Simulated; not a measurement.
# A failed many-body run on SrZrS3 (Pnma)

Aim: the G0W0 gap of SrZrS3 (Pnma). The first input has a fault.

Main program and level: unnamed code; G0W0 on LDA, plane waves, PAW.

## (1) The structure

It takes space group Pnma (No. 62, orthorhombic). The conventional cell has a = 7.103 Å, b = 9.758 Å, c = 6.731 Å, α = 90.00°, β = 90.00°, γ = 90.00°. Nearest to Sr lie 8 S at 2.96 to 3.38 Å. Nearest to Zr lie 6 S at 2.53 to 2.56 Å. Nearest to S lie 2 Zr at 2.53 Å and 2 Sr at 2.96 to 2.97 Å. Nearest to S lie 2 Zr at 2.54 to 2.56 Å and 3 Sr at 3.00 to 3.38 Å. Farther neighbours and most contacts between anions are not listed.

Geometry: measured lattice cell, ions relaxed with LDA; the structure entry is the Materials Project's. The runs that relaxed it are not among those shown. The default PAW set here is soft_2. Its files were made with PBE.

## (2) First try

File input.yaml:

```yaml
crystal:
  lattice:
    - [7.103, 0.0, 0.0]
    - [0.0, 9.758, 0.0]
    - [0.0, 0.0, 6.731]
  atoms:
    - { symbol: Sr, position: [0.0807734356, 0.25, 0.4749539902] }
    - { symbol: Sr, position: [0.4192265644, 0.75, 0.9749539902] }
    - { symbol: Sr, position: [0.5807734356, 0.25, 0.0250460098] }
    - { symbol: Sr, position: [0.9192265644, 0.75, 0.5250460098] }
    - { symbol: Zr, position: [0.0, 0.0, 0.0] }
    - { symbol: Zr, position: [0.5, 0.0, 0.5] }
    - { symbol: Zr, position: [0.5, 0.5, 0.5] }
    - { symbol: Zr, position: [0.0, 0.5, 0.0] }
    - { symbol: S, position: [0.5196191021, 0.75, 0.4027317495] }
    - { symbol: S, position: [0.9803808979, 0.25, 0.9027317495] }
    - { symbol: S, position: [0.0196191021, 0.75, 0.0972682505] }
    - { symbol: S, position: [0.4803808979, 0.25, 0.5972682505] }
    - { symbol: S, position: [0.3026785103, 0.0502321861, 0.1933251805] }
    - { symbol: S, position: [0.1973214897, 0.9497678139, 0.6933251805] }
    - { symbol: S, position: [0.8026785103, 0.4497678139, 0.3066748195] }
    - { symbol: S, position: [0.6973214897, 0.5502321861, 0.8066748195] }
    - { symbol: S, position: [0.3026785103, 0.4497678139, 0.1933251805] }
    - { symbol: S, position: [0.1973214897, 0.5502321861, 0.6933251805] }
    - { symbol: S, position: [0.8026785103, 0.0502321861, 0.3066748195] }
    - { symbol: S, position: [0.6973214897, 0.9497678139, 0.8066748195] }
kpoints:
  mp_grid: { grid: [2, 2, 2] }
hamiltonian:
  xc: lda
scf:
  occupations: { method: fixed }
gw:
  n_empty_bands: 4
  ecut_chi: 60
  qp_bands: [v1, c9]
  qp_kpoints: band_edges
  screening: { model: contour_deformation }
```

Run with:

```console
> dft run input.yaml --threads 32 --pin off --max-ram 129024MiB --backend cuda --events-out ev --progress --plain --runs-dir out --devices 1 --max-vram 157GiB  # rebuilt from the run's record
```

Numbers of over 12 decimals in the logs are rounded to 6 here.

Log:

```text
Error: invalid value for `gw.qp_bands`: [v1, c9] must end among the 84 bands that are solved (gw.n_empty_bands), of which c4 is the highest
```

Elapsed: 0.1 s, on 32 threads of Arm Neoverse V2, shared host; peak memory 0.053 GiB.

**Diagnosis.**

The program refused the input before any cycle.

The program's message: “Error: invalid value for `gw.qp_bands`: [v1, c9] must end among the 84 bands that are solved (gw.n_empty_bands), of which c4 is the highest”

The fault: window above the summed bands. Levels can be corrected only among the bands that are solved.

## (3) A better input

G0W0 replaces the xc potential by the self-energy, built once from these orbitals. Only a window of levels is corrected, while the sums run over the empty bands that the input names.

Edit input.yaml of step 2 so:

```diff
@@ -33,5 +33,5 @@
 gw:
-  n_empty_bands: 4
-  ecut_chi: 60
-  qp_bands: [v1, c9]
+  n_empty_bands: 228
+  ecut_chi: 36
+  qp_bands: [v2, c2]
   qp_kpoints: band_edges
```

Log:

```text
GPUs: using 1 of 1 available (devices: 1).
[...]
device memory: the entry about to start is reckoned to put 11.9 GiB on a device that reports 182.5 GiB free (of which the cap on the GPU budget leaves the run 157.0 GiB)
GPU FFT provider: cuFFT
GPU libraries: cuBLAS 13.8.1, cuFFT 12.4.0, cuSOLVER 12.3.2
GPU matrix products: emulated (plane waves: as basis.precision tells), large ones in fixed point in workspaces of 1.00 GiB
Crystal: 20 atoms, lattice volume = 466.533 Å³
Basis set: ecut = 420 eV, 9129 PW (Γ)
Bands: 100, of which v1, the nominal top of the filled ones, is band 80 counted from 1 (79 counted from 0)
Symmetry: 8 space group operations
[...]
k-points: 8
[...]
GPU buffer pool allocated for 155520 grid points (all kernels)
GPU transforms: local potential and band sums: pruned to the plane-wave sphere, on 48×72×45
[...]
0    79      6.9554   -18.1854     2.6543   -15.8176  0.7373     7.2396     7.2418  root
     0    80      6.9909   -18.1316     2.5636   -15.8694  0.7399     7.2900     7.2923  root
     0    81      8.0409    -9.7241    -4.0170   -14.9731  0.7492     9.3040     9.2730  root
     0    82      8.0819   -10.0630    -3.9104   -15.1693  0.7458     9.3099     9.2778  root
     1    79      6.5714   -17.5635     2.7324   -15.0329  0.7267     6.7721     6.7733  root
     1    80      6.5714   -17.5635     2.7324   -15.0329  0.7267     6.7721     6.7733  root
     1    81      9.0792    -9.4830    -4.4009   -15.0816  0.7359    10.3187    10.2769  root
     1    82      9.0792    -9.4830    -4.4009   -15.0816  0.7359    10.3187    10.2769  root
[...]
7    79      6.4745   -17.4479     2.7553   -14.9030  0.7244     6.6835     6.6849  root
     7    80      6.4745   -17.4479     2.7553   -14.9030  0.7244     6.6835     6.6849  root
     7    81      8.9922   -10.5297    -4.0462   -15.7773  0.7322    10.2302    10.1936  root
     7    82      8.9922   -10.5297    -4.0462   -15.7773  0.7322    10.2302    10.1936  root
[key lines of the parts left out:]
SCF converged after 7 iterations
Free energy (F): -40558.738258 eV
Fermi energy:    6.990864 eV
```

Elapsed: 4.7 s, on 1 × NVIDIA GB200 with 32 threads; peak memory 1.9 GiB; 15 s of CPU time.

Numbers from this step:

* bands summed: 308
* RPA ε∞ on this mesh (eigenvalues): 12.34, 12.98, 15.22
* plane waves in the screening matrix: 225
* q-points in the mesh: 8
* G0W0 gap on the mesh: 1.981 eV
* k of the valence top: 0, 0, 0
* k of the conduction bottom: 0, 0, 0
* starting gap on the mesh: 1.050 eV
* Z at the valence top: 0.7399
* Z at the conduction bottom: 0.7492
* least direct G0W0 gap on the computed points: 1.981 eV

The gap on the mesh goes from 1.05 eV to 1.98 eV, a correction of +0.93 eV. Between the two edge states, bare exchange in place of the xc potential would open the gap by 7.51 eV, and correlation takes back 6.58 eV.

## (4) What came out

* first try: refused after 0.1 s
* better run: G0W0 gap on the mesh 1.98 eV (2×2×2 mesh, 228 empty bands, screening to 36 eV)

The second run differs in: empty bands, screening cutoff (eV) and levels asked. Bands and cutoff are finite, so the gap is not at the basis limit. The miss can reach some tenths of an eV and take either sign; the mesh is an error of its own. Mesh or cutoff lie under what a gap needs, so these runs test behaviour and cost; their gaps are not to be quoted. The 2×2×2 mesh is coarse for this cell (its supercell is 13 Å along the shortest edge). The RPA ε∞ on it, from the LDA start, is 12.34, 12.98 and 15.22; such meshes misread the long-range screening, most where the gap is narrow. The many-body steps are scalar-relativistic: spin-orbit coupling is not in them.

[Paths, hosts, dates, memory and timing lines, banners, echoed tables and standing remarks are left out of the program output.]

[Logs are printed without paths, hosts, clocks, repeated set-up lines and the standing remarks that a program may print on its own settings, such as how far it seeks lower states.]

[Runs of the session that timed out or met a known fault of the program may be left out.]

[Cells called generated may have been cut or substituted from an entry of the Crystallography Open Database or the Materials Project.]

[Hosts, paths, dates, database ids (printed as entryN), source tags and the programs' standing remarks are cut or masked in the printed files.]
